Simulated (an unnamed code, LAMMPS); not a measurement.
**Zn in place of Ga at several sites of amorphous 59Ga2O3-41P2O5 (mol %) (128 atoms)**

Aim: make Zn in place of Ga at several sites of amorphous 59Ga2O3-41P2O5 (mol %) (128 atoms), relax each, and compare their energies.

Method: Kohn-Sham DFT, PBE, PAW (set soft_2), plane waves, in the unnamed code.

### Step 1. The structure

The cell holds 128 atoms: 26 Ga, 18 P and 84 O. Cell: a = 11.458 Å, b = 11.458 Å, c = 11.458 Å, α = 90.0°, β = 90.0°, γ = 90.0°. 128 atoms (26 Fe, 18 P, 84 O) placed at random at 3.33 g/cm³, melted at 5000 K for 10 ps at fixed volume with the Morse and Coulomb pair potential with partial charges (Pedone, Malavasi, Menziani, Cormack and Segre, J. Phys. Chem. B 110, 11780 (2006)). Quenched from 5000 K to 300 K at 100 K/ps and fixed volume, held 10 ps at zero pressure, then minimised at fixed cell. Then Fe was replaced by Ga and the cell scaled by 1.005 (the potential has no terms for the new elements, so the cell is a start for a DFT relaxation).

Limits known from the start: The quench rate of 100 K/ps is orders of magnitude faster than experiment, which tends to freeze in extra defects. The starting topology of bonds comes from the classical model, and needn't be the one that DFT or experiment would give. Only the Γ point is sampled, in a cell whose shortest periodic width is 11 Å.

### Step 2. Single point at the start

The forces at the start show how far the geometry lies from a minimum of this functional.

Contents of input.yaml:

```yaml
crystal:
  lattice:
    - [11.45846, 0.0, 0.0]
    - [0.0, 11.45846, 0.0]
    - [0.0, 0.0, 11.45846]
  atoms:
    - { symbol: Ga, position: [0.94636, 0.57109, 0.56067] }
    - { symbol: Ga, position: [0.75142, 0.39916, 0.18327] }
    - { symbol: Ga, position: [0.50589, 0.80942, 0.79156] }
    - { symbol: Ga, position: [0.42987, 0.10167, 0.70808] }
    - { symbol: Ga, position: [0.73535, 0.8971, 0.8342] }
    - { symbol: Ga, position: [0.84889, 0.05031, 0.05133] }
    - { symbol: Ga, position: [0.87766, 0.11891, 0.772] }
    - { symbol: Ga, position: [0.64777, 0.60941, 0.42536] }
    - { symbol: Ga, position: [0.22146, 0.70273, 0.86706] }
    - { symbol: Ga, position: [0.56558, 0.89694, 0.56206] }
    - { symbol: Ga, position: [0.2347, 0.98758, 0.45188] }
    - { symbol: Ga, position: [0.49281, 0.47334, 0.87066] }
    - { symbol: Ga, position: [0.49965, 0.74921, 0.03352] }
    - { symbol: Ga, position: [0.45864, 0.39058, 0.60771] }
    - { symbol: Ga, position: [0.19772, 0.4101, 0.78769] }
    - { symbol: Ga, position: [0.49406, 0.10223, 0.41994] }
    - { symbol: Ga, position: [0.07812, 0.53574, 0.02173] }
    - { symbol: Ga, position: [0.73363, 0.64494, 0.97129] }
    - { symbol: Ga, position: [0.78385, 0.4055, 0.91331] }
    - { symbol: Ga, position: [0.63831, 0.1945, 0.87296] }
    - { symbol: Ga, position: [0.27389, 0.25004, 0.46447] }
    - { symbol: Ga, position: [0.13816, 0.39082, 0.25131] }
    - { symbol: Ga, position: [0.34095, 0.17594, 0.22484] }
    - { symbol: Ga, position: [0.25127, 0.78297, 0.16543] }
    - { symbol: Ga, position: [0.05912, 0.85266, 0.98032] }
    - { symbol: Ga, position: [0.83521, 0.04582, 0.33289] }
    - { symbol: P, position: [0.67781, 0.19594, 0.59536] }
    - { symbol: P, position: [0.22217, 0.52163, 0.49624] }
    - { symbol: P, position: [0.09582, 0.0189, 0.21357] }
    - { symbol: P, position: [0.14475, 0.15242, 0.67487] }
    - { symbol: P, position: [0.35969, 0.51128, 0.12172] }
    - { symbol: P, position: [0.60932, 0.1521, 0.14783] }
    [... 90 atom lines left out ...]
    - { symbol: O, position: [0.56264, 0.49444, 0.69984] }
    - { symbol: O, position: [0.75656, 0.73617, 0.1024] }
    - { symbol: O, position: [0.15572, 0.70876, 0.0337] }
    - { symbol: O, position: [0.58842, 0.12809, 0.01979] }
    - { symbol: O, position: [0.71963, 0.58386, 0.57848] }
    - { symbol: O, position: [0.80189, 0.17189, 0.62964] }
kpoints:
  mp_grid: { grid: [1, 1, 1] }
hamiltonian:
  xc: pbe
scf:
  occupations: { method: gaussian, width: 0.05 }
output:
  forces: true
```

Started as:

```bash
> dft run input.yaml --threads 4 --pin off --max-ram 8192MiB --backend cpu --events-out ev --progress --plain --runs-dir out
```

Numbers of over 12 decimals in the logs are rounded to 6 here.

The program printed:

```text
[...]
Pseudopotentials: kind: paw
Pseudopotential: Ga, paw, valence charge 13, recommended cutoff 420 eV (normal), Ga.paw
Pseudopotential: P, paw, valence charge 5, recommended cutoff 420 eV (normal), P.paw
Pseudopotential: O, paw, valence charge 6, recommended cutoff 420 eV (normal), O.paw
[...]
Crystal: 128 atoms, lattice volume = 1504.453 Å³
Basis set: ecut = 420 eV, 29423 PW (Γ), exchange–correlation on 160×160×160 points (8 copies of the dense FFT grid, shifted against one another)
Bands: 594, of which v1, the nominal top of the filled ones, is band 466 counted from 1 (465 counted from 0)
Symmetry: 1 space group operations
Space group: P1 (ITA 1), of the structure as read, at distance tolerance 1.1e-4 Å
k-points: 1
[...]
Initial density: superposition of atomic densities (neutral atoms: chi_scale 0, normalization atom), corrected by the library's trained network
Initial wavefunctions: pseudopotential atomic-orbital guess
[...]
SCF iter   1: F=—  HF=-159650.161722 eV  |F-HF|=—  |Δ(HF+E_count)|=         —  Δρ=3.62e-3  dr2=2.59e-1  ethr=1.77e-3  ⟨swp⟩=6.0  Hψ=2628  notcnv=0  defer=90
preconditioner: auto → Resta (q_TF=auto, 2.519 Å⁻¹)  ε∞=3.9  [insulator: Δε(μ)=1.746 eV  Ē_g=17.197 eV  σ=0.050 eV  W_gap=1.00  n_scr=436 (ndim 8)  ℏωp=29.2 eV  f_vac=0.112  D(μ)=0.00/eV (n_scr^D=0)  ε∞_Penn≈3.9]
SCF iter   2: F=—  HF=-159650.124447 eV  |F-HF|=—  |Δ(HF+E_count)|=   3.73e-2  Δρ=1.94e-3  dr2=5.93e-2  ethr=2.78e-5  ⟨swp⟩=2.0  Hψ=941  notcnv=0  defer=123
SCF iter   3: F=—  HF=-159650.120394 eV  |F-HF|=—  |Δ(HF+E_count)|=   4.05e-3  Δρ=8.11e-4  dr2=1.50e-2  ethr=6.36e-6  ⟨swp⟩=2.0  Hψ=861  notcnv=0  defer=69
automatic band count: iteration 3 solves 540 bands in place of 594: the levels show a gap, and the empty bands left out lie too high to hold charge; the band table lists the bands solved (type scf.n_extra_bands for more)
SCF iter   4: F=—  HF=-159650.118354 eV  |F-HF|=—  |Δ(HF+E_count)|=   2.04e-3  Δρ=3.29e-4  dr2=1.63e-3  ethr=1.60e-6  ⟨swp⟩=2.0  Hψ=860  notcnv=0  defer=69
SCF iter   5: F=—  HF=-159650.118257 eV  |F-HF|=—  |Δ(HF+E_count)|=   9.66e-5  Δρ=1.70e-4  dr2=4.43e-4  ethr=1.75e-7  ⟨swp⟩=2.0  Hψ=888  notcnv=0  defer=69
[...]
SCF iter   9: F=—  HF=-159650.118688 eV  |F-HF|=—  |Δ(HF+E_count)|=   1.35e-6  Δρ=5.12e-6  dr2=3.98e-7  ethr=2.31e-10  ⟨swp⟩=3.0  Hψ=942  notcnv=0  defer=69
SCF iter  10: F=-159650.118688 eV  HF=-159650.118688 eV  |F-HF|=3.12e-8  |Δ(HF+E_count)|=   1.14e-7  Δρ=2.13e-6  dr2=7.13e-8  ethr=1.07e-11  ⟨swp⟩=4.0  Hψ=1865  notcnv=0
SCF 1 converged in 10 iterations: F = -159650.118688 eV  dr2 = 7.13e-8
[...]
SCF converged after 10 iterations
Free energy (F): -159650.118688 eV
Harris-Foulkes:  -159650.118688 eV  (|F-HF|=3.12e-8)
Internal energy: -159650.118688 eV  (E = F + TS)
E sigma→0 (E₀):  -159650.118688 eV
Fermi energy:    6.615773 eV
--- Per-component energies (eV) ---
[...]
Σ components = -159650.118688   (vs F -159650.118688, Δ=0.00e0)
--- Forces (eV/Å), atoms counted from 1 ---
  atom   1  Ga     1.11528828     0.12645186    -0.94785523
  atom   2  Ga     0.68895294    -1.44847425     0.05572961
  atom   3  Ga    -0.04979500    -0.24318219     0.89577799
  atom   4  Ga    -1.08345221     0.63546788    -0.68184716
[...]
atom 128  O      1.45149491    -0.43386896     0.01497825
  max |Σ_I F_I| component: 8.15e-5 eV/Å
```

Wall time 26 s (4 threads of Arm Neoverse V2, shared host); peak memory 2.4 GiB; 99 s of CPU time.

The r.m.s. force at the start is 1.0 eV/Å.

### Step 3. Relaxation

With the cell held, the atoms are moved downhill towards a nearby minimum.

Contents of input.yaml:

```yaml
crystal:
  lattice:
    - [11.45846, 0.0, 0.0]
    - [0.0, 11.45846, 0.0]
    - [0.0, 0.0, 11.45846]
  atoms:
    [... the 128 atom lines of step 2 ...]
kpoints:
  mp_grid: { grid: [1, 1, 1] }
hamiltonian:
  xc: pbe
scf:
  occupations: { method: gaussian, width: 0.05 }
output:
  forces: true
relax:
  f_tol: 0.05
  max_steps: 120
```

The program printed:

```text
[...]
Crystal: 128 atoms, lattice volume = 1504.453 Å³
Basis set: ecut = 420 eV, 29423 PW (Γ), exchange–correlation on 160×160×160 points (8 copies of the dense FFT grid, shifted against one another)
Bands: 594, of which v1, the nominal top of the filled ones, is band 466 counted from 1 (465 counted from 0)
Symmetry: 1 space group operations
[...]
k-points: 1
[...]
SCF iter   1: F=—  HF=-159650.161721 eV  |F-HF|=—  |Δ(HF+E_count)|=         —  Δρ=3.62e-3  dr2=2.59e-1  ethr=1.77e-3  ⟨swp⟩=6.0  Hψ=2628  notcnv=0  defer=90
[...]
SCF iter   5: F=—  HF=-159650.118648 eV  |F-HF|=—  |Δ(HF+E_count)|=   9.50e-5  Δρ=1.68e-4  dr2=4.34e-4  ethr=1.74e-7  ⟨swp⟩=2.0  Hψ=888  notcnv=0  defer=123
SCF iter   6: F=-159650.118666 eV  HF=-159650.118673 eV  |F-HF|=6.81e-6  |Δ(HF+E_count)|=   2.45e-5  Δρ=5.74e-5  dr2=5.45e-5  ethr=6.71e-9  ⟨swp⟩=3.0  Hψ=2194  notcnv=0
SCF 1 converged in 6 iterations: F = -159650.118666 eV  dr2 = 5.45e-5
[...]
relax step   1: F+E_penalty+E_count = -159650.11866577 eV  Δ(F+E_penalty+E_count) = +0.000e0 eV  max|allowed force component| = 3.332e0 eV/Å  Δτ_max = 0.0000 Å  (6 SCF iters, dr2 threshold 6.25e-5 eV, accepted)
[...]
relax step   2: F+E_penalty+E_count = -159654.96633311 eV  Δ(F+E_penalty+E_count) = -4.848e0 eV  max|allowed force component| = 2.385e0 eV/Å  Δτ_max = 0.1948 Å  (8 SCF iters, dr2 threshold 1.00e-4 eV, accepted)
[...]
relax step   3: F+E_penalty+E_count = -159657.56921250 eV  Δ(F+E_penalty+E_count) = -2.603e0 eV  max|allowed force component| = 1.044e0 eV/Å  Δτ_max = 0.1970 Å  (7 SCF iters, dr2 threshold 1.00e-4 eV, accepted)
relax step   4: F+E_penalty+E_count = -159658.80171171 eV  Δ(F+E_penalty+E_count) = -1.232e0 eV  max|allowed force component| = 1.307e0 eV/Å  Δτ_max = 0.2000 Å  (8 SCF iters, dr2 threshold 1.00e-4 eV, accepted)
relax step   5: F+E_penalty+E_count = -159659.32601202 eV  Δ(F+E_penalty+E_count) = -5.243e-1 eV  max|allowed force component| = 6.508e-1 eV/Å  Δτ_max = 0.1628 Å  (7 SCF iters, dr2 threshold 1.00e-4 eV, accepted)
relax step   6: F+E_penalty+E_count = -159659.91900379 eV  Δ(F+E_penalty+E_count) = -5.930e-1 eV  max|allowed force component| = 4.476e-1 eV/Å  Δτ_max = 0.2000 Å  (7 SCF iters, dr2 threshold 1.00e-4 eV, accepted)
relax step   7: F+E_penalty+E_count = -159660.43033800 eV  Δ(F+E_penalty+E_count) = -5.113e-1 eV  max|allowed force component| = 4.805e-1 eV/Å  Δτ_max = 0.1907 Å  (7 SCF iters, dr2 threshold 4.97e-5 eV, accepted)
relax step   8: F+E_penalty+E_count = -159660.90358634 eV  Δ(F+E_penalty+E_count) = -4.732e-1 eV  max|allowed force component| = 2.810e-1 eV/Å  Δτ_max = 0.2000 Å  (7 SCF iters, dr2 threshold 1.00e-4 eV, accepted)
relax step   9: F+E_penalty+E_count = -159661.08946719 eV  Δ(F+E_penalty+E_count) = -1.859e-1 eV  max|allowed force component| = 6.893e-1 eV/Å  Δτ_max = 0.1945 Å  (8 SCF iters, dr2 threshold 2.70e-5 eV, accepted)
relax step  10: F+E_penalty+E_count = -159661.37669749 eV  Δ(F+E_penalty+E_count) = -2.872e-1 eV  max|allowed force component| = 2.884e-1 eV/Å  Δτ_max = 0.2000 Å  (7 SCF iters, dr2 threshold 1.00e-4 eV, accepted)
relax step  11: F+E_penalty+E_count = -159661.56365034 eV  Δ(F+E_penalty+E_count) = -1.870e-1 eV  max|allowed force component| = 2.123e-1 eV/Å  Δτ_max = 0.2000 Å  (7 SCF iters, dr2 threshold 1.46e-5 eV, accepted)
relax step  12: F+E_penalty+E_count = -159661.66962328 eV  Δ(F+E_penalty+E_count) = -1.060e-1 eV  max|allowed force component| = 4.131e-1 eV/Å  Δτ_max = 0.1974 Å  (8 SCF iters, dr2 threshold 7.89e-6 eV, accepted)
relax step  13: F+E_penalty+E_count = -159661.70384593 eV  Δ(F+E_penalty+E_count) = -3.422e-2 eV  max|allowed force component| = 3.026e-1 eV/Å  Δτ_max = 0.2000 Å  (7 SCF iters, dr2 threshold 9.25e-5 eV, accepted)
relax step  14: F+E_penalty+E_count = -159661.72112737 eV  Δ(F+E_penalty+E_count) = -1.728e-2 eV  max|allowed force component| = 3.072e-1 eV/Å  Δτ_max = 0.2000 Å  (7 SCF iters, dr2 threshold 4.92e-5 eV, accepted)
relax step  15: F+E_penalty+E_count = -159661.81166642 eV  Δ(F+E_penalty+E_count) = -9.054e-2 eV  max|allowed force component| = 2.317e-1 eV/Å  Δτ_max = 0.2000 Å  (7 SCF iters, dr2 threshold 5.06e-5 eV, accepted)
relax step  16: F+E_penalty+E_count = -159661.84224917 eV  Δ(F+E_penalty+E_count) = -3.058e-2 eV  max|allowed force component| = 2.597e-1 eV/Å  Δτ_max = 0.1185 Å  (7 SCF iters, dr2 threshold 3.06e-5 eV, accepted)
relax step  17: F+E_penalty+E_count = -159661.88822127 eV  Δ(F+E_penalty+E_count) = -4.597e-2 eV  max|allowed force component| = 3.340e-1 eV/Å  Δτ_max = 0.0917 Å  (6 SCF iters, dr2 threshold 3.84e-5 eV, accepted)
relax step  18: F+E_penalty+E_count = -159661.93093003 eV  Δ(F+E_penalty+E_count) = -4.271e-2 eV  max|allowed force component| = 3.438e-1 eV/Å  Δτ_max = 0.0745 Å  (6 SCF iters, dr2 threshold 1.00e-4 eV, accepted)
relax step  19: F+E_penalty+E_count = -159661.98769671 eV  Δ(F+E_penalty+E_count) = -5.677e-2 eV  max|allowed force component| = 1.510e-1 eV/Å  Δτ_max = 0.2000 Å  (6 SCF iters, dr2 threshold 1.00e-4 eV, accepted)
relax step  20: F+E_penalty+E_count = -159661.97312573 eV  Δ(F+E_penalty+E_count) = +1.457e-2 eV  max|allowed force component| = 5.023e-1 eV/Å  Δτ_max = 0.2000 Å  (9 SCF iters, dr2 threshold 4.40e-6 eV, rejected (line search))
relax step  21: F+E_penalty+E_count = -159662.01809544 eV  Δ(F+E_penalty+E_count) = -3.040e-2 eV  max|allowed force component| = 1.542e-1 eV/Å  Δτ_max = 0.0950 Å  (11 SCF iters, accepted)
relax step  22: F+E_penalty+E_count = -159662.03675985 eV  Δ(F+E_penalty+E_count) = -1.866e-2 eV  max|allowed force component| = 2.880e-1 eV/Å  Δτ_max = 0.0963 Å  (8 SCF iters, dr2 threshold 4.59e-6 eV, accepted)
relax step  23: F+E_penalty+E_count = -159662.05955016 eV  Δ(F+E_penalty+E_count) = -2.279e-2 eV  max|allowed force component| = 3.401e-1 eV/Å  Δτ_max = 0.1457 Å  (6 SCF iters, dr2 threshold 8.30e-5 eV, accepted)
relax step  24: F+E_penalty+E_count = -159662.10238936 eV  Δ(F+E_penalty+E_count) = -4.284e-2 eV  max|allowed force component| = 3.055e-1 eV/Å  Δτ_max = 0.0897 Å  (6 SCF iters, dr2 threshold 1.00e-4 eV, accepted)
relax step  25: F+E_penalty+E_count = -159662.13344148 eV  Δ(F+E_penalty+E_count) = -3.105e-2 eV  max|allowed force component| = 1.704e-1 eV/Å  Δτ_max = 0.0487 Å  (6 SCF iters, dr2 threshold 7.53e-5 eV, accepted)
relax step  26: F+E_penalty+E_count = -159662.08051420 eV  Δ(F+E_penalty+E_count) = +5.293e-2 eV  max|allowed force component| = 2.578e-1 eV/Å  Δτ_max = 0.2000 Å  (8 SCF iters, dr2 threshold 9.03e-6 eV, rejected (line search))
relax step  27: F+E_penalty+E_count = -159662.16197864 eV  Δ(F+E_penalty+E_count) = -2.854e-2 eV  max|allowed force component| = 1.768e-1 eV/Å  Δτ_max = 0.0967 Å  (11 SCF iters, accepted)
relax step  28: F+E_penalty+E_count = -159662.17073270 eV  Δ(F+E_penalty+E_count) = -8.754e-3 eV  max|allowed force component| = 8.263e-2 eV/Å  Δτ_max = 0.1000 Å  (7 SCF iters, dr2 threshold 9.73e-6 eV, accepted)
relax step  29: F+E_penalty+E_count = -159662.17200749 eV  Δ(F+E_penalty+E_count) = -1.275e-3 eV  max|allowed force component| = 2.427e-1 eV/Å  Δτ_max = 0.0346 Å  (9 SCF iters, accepted)
relax step  30: F+E_penalty+E_count = -159662.17985691 eV  Δ(F+E_penalty+E_count) = -7.849e-3 eV  max|allowed force component| = 3.754e-2 eV/Å  Δτ_max = 0.0286 Å  (6 SCF iters, dr2 threshold 1.29e-5 eV, accepted)
[...]
relax step  31: F+E_penalty+E_count = -159662.17985785 eV  Δ(F+E_penalty+E_count) = -9.421e-7 eV  max|allowed force component| = 3.768e-2 eV/Å  Δτ_max = 0.0000 Å  (4 SCF iters, accepted)
SCF converged after 4 iterations
Free energy (F): -159662.179858 eV
[...]
Internal energy: -159662.179858 eV  (E = F + TS)
E sigma→0 (E₀):  -159662.179858 eV
Fermi energy:    7.083919 eV
[...]
Σ components = -159662.179858   (vs F -159662.179858, Δ=0.00e0)
--- Forces (eV/Å), atoms counted from 1 ---
  atom   1  Ga    -0.00551468     0.01253380    -0.00842428
  atom   2  Ga     0.00794668    -0.01583147     0.01219324
  atom   3  Ga     0.00679749     0.03233157     0.01283923
  atom   4  Ga    -0.00031197    -0.01549761    -0.00686409
[...]
atom 128  O     -0.00236111    -0.00394563    -0.00516141
  max |Σ_I F_I| component: 5.62e-5 eV/Å
--- Relaxed structure (31 steps of the walk, 29 accepted, 0 SCFs on fresh bases) ---
  F+E_penalty+E_count = -159662.17985785 eV   max|allowed force component| = 3.768e-2 eV/Å
  atoms:
    - { symbol: Ga, position: [0.932336, 0.639852, 0.545465] }
    - { symbol: Ga, position: [0.779433, 0.385530, 0.141695] }
    - { symbol: Ga, position: [0.517535, 0.779926, 0.774293] }
    - { symbol: Ga, position: [0.384808, 0.094633, 0.695513] }
[...]
- { symbol: O, position: [0.772886, 0.162586, 0.629550] }
```

Elapsed: 11 min, on 4 threads; peak memory 2.5 GiB; 41 min of CPU time.

The relaxation converged after 31 steps, 12.1 eV below its start, with a largest force component of 0.038 eV/Å.

### Step 4. Single point at the relaxed geometry

The electronic structure is read at the final geometry, in a run of its own.

Contents of input.yaml:

```yaml
crystal:
  lattice:
    - [11.45846, 0.0, 0.0]
    - [0.0, 11.45846, 0.0]
    - [0.0, 0.0, 11.45846]
  atoms:
    - { symbol: Ga, position: [0.93234, 0.63985, 0.54546] }
    - { symbol: Ga, position: [0.77943, 0.38553, 0.14169] }
    - { symbol: Ga, position: [0.51753, 0.77993, 0.77429] }
    - { symbol: Ga, position: [0.38481, 0.09463, 0.69551] }
    - { symbol: Ga, position: [0.73564, 0.896, 0.80766] }
    - { symbol: Ga, position: [0.89666, 0.05192, 0.00739] }
    [... 116 atom lines left out ...]
    - { symbol: O, position: [0.56158, 0.52376, 0.60128] }
    - { symbol: O, position: [0.76392, 0.77122, 0.1025] }
    - { symbol: O, position: [0.16376, 0.70375, 0.03015] }
    - { symbol: O, position: [0.60773, 0.10804, 0.99386] }
    - { symbol: O, position: [0.74462, 0.61667, 0.55099] }
    - { symbol: O, position: [0.77289, 0.16259, 0.62955] }
kpoints:
  mp_grid: { grid: [1, 1, 1] }
hamiltonian:
  xc: pbe
scf:
  occupations: { method: gaussian, width: 0.05 }
output:
  forces: true
  stress: true
  populations: true
  dos:
    method: { smearing: { sigma: 0.1 } }
    de: 0.1
    projected: { site_lists: { Ga: [Ga], O: [O], P: [P] } }
  eigenvalues: true
  write_density: true
  write_potential: true
  volumetric_format: npy
```

The program printed:

```text
[...]
Crystal: 128 atoms, lattice volume = 1504.453 Å³
Basis set: ecut = 420 eV, 29423 PW (Γ), exchange–correlation on 160×160×160 points (8 copies of the dense FFT grid, shifted against one another)
Bands: 594, of which v1, the nominal top of the filled ones, is band 466 counted from 1 (465 counted from 0)
Symmetry: 1 space group operations
[...]
k-points: 1
[...]
SCF iter   1: F=—  HF=-159662.217454 eV  |F-HF|=—  |Δ(HF+E_count)|=         —  Δρ=3.01e-3  dr2=2.10e-1  ethr=1.77e-3  ⟨swp⟩=6.0  Hψ=2672  notcnv=0  defer=97
[...]
SCF iter  10: F=-159662.179857 eV  HF=-159662.179857 eV  |F-HF|=3.15e-8  |Δ(HF+E_count)|=   1.05e-7  Δρ=2.40e-6  dr2=7.80e-8  ethr=1.07e-11  ⟨swp⟩=23.0  Hψ=5255  notcnv=0
SCF 1 converged in 10 iterations: F = -159662.179857 eV  dr2 = 7.80e-8
[...]
SCF converged after 10 iterations
Free energy (F): -159662.179857 eV
[...]
Internal energy: -159662.179857 eV  (E = F + TS)
E sigma→0 (E₀):  -159662.179857 eV
Fermi energy:    7.083906 eV
[...]
--- Forces (eV/Å), atoms counted from 1 ---
  atom   1  Ga    -0.00589452     0.01316293    -0.00696058
  atom   2  Ga     0.00862208    -0.01537082     0.01428315
  atom   3  Ga     0.00672333     0.03081937     0.01406719
  atom   4  Ga    -0.00174284    -0.01476827    -0.00647297
  atom   5  Ga    -0.00036364     0.00923976     0.00694730
  atom   6  Ga    -0.00337636     0.01886001    -0.01445559
  atom   7  Ga     0.01062475    -0.01723950     0.01425700
  atom   8  Ga     0.00810886     0.00592007    -0.00034662
  atom   9  Ga    -0.00846217    -0.00561250    -0.01204782
  atom  10  Ga    -0.00602342    -0.00335657    -0.00093476
  atom  11  Ga    -0.00357401     0.01658643     0.00071275
  atom  12  Ga    -0.00501651    -0.00578378     0.00273372
  atom  13  Ga    -0.01027782     0.02255639    -0.02357015
  atom  14  Ga    -0.00272749    -0.01011690     0.00145488
[...]
atom 127  O     -0.00764470    -0.00438007    -0.00110332
  atom 128  O     -0.00556058    -0.00367773    -0.00633675
  max |Σ_I F_I| component: 1.38e-5 eV/Å
--- Stress (GPa, compression-positive) ---
        4.510009      -0.761523      -0.433348
       -0.761518       3.135219      -0.733534
       -0.433348      -0.733534       1.143351
  P = ⅓ Tr σ = 2.9295 GPa (29.295 kbar)
--- Band table (eV) ---
[...]
--- Löwdin populations: 128 sites ---
  site symbol       q [e]
     0     Ga     11.8706
     1     Ga     11.8951
     2     Ga     11.9677
[...]
127      O      6.6746
  spilling = 0.009253 (of n_electrons = 932.000000)
```

Run time: 45 s. Hardware: 4 threads; peak memory 2.5 GiB; 2.9 min of CPU time.

Read from the output:

```
free energy                                      : -159662.1799 eV
free energy per atom                             : -1247.3608 eV/atom
SCF cycles                                       : 10
pressure                                         : 2.93 GPa
r.m.s. force component                           : 0.00858 eV/Å
longest force                                    : 0.03522 eV/Å
Fermi energy                                     : 7.084 eV
gap (highest filled to lowest empty level) : 1.742 eV
spilling of the projection                       : 0.009253
```

(Part 1 of 2 ends here.)

[Logs are printed without paths, hosts, clocks, repeated set-up lines and the standing remarks that a program may print on its own settings, such as how far it seeks lower states.]

[Hosts, paths, dates, database ids (printed as entryN), source tags and the programs' standing remarks are cut or masked in the printed files.]
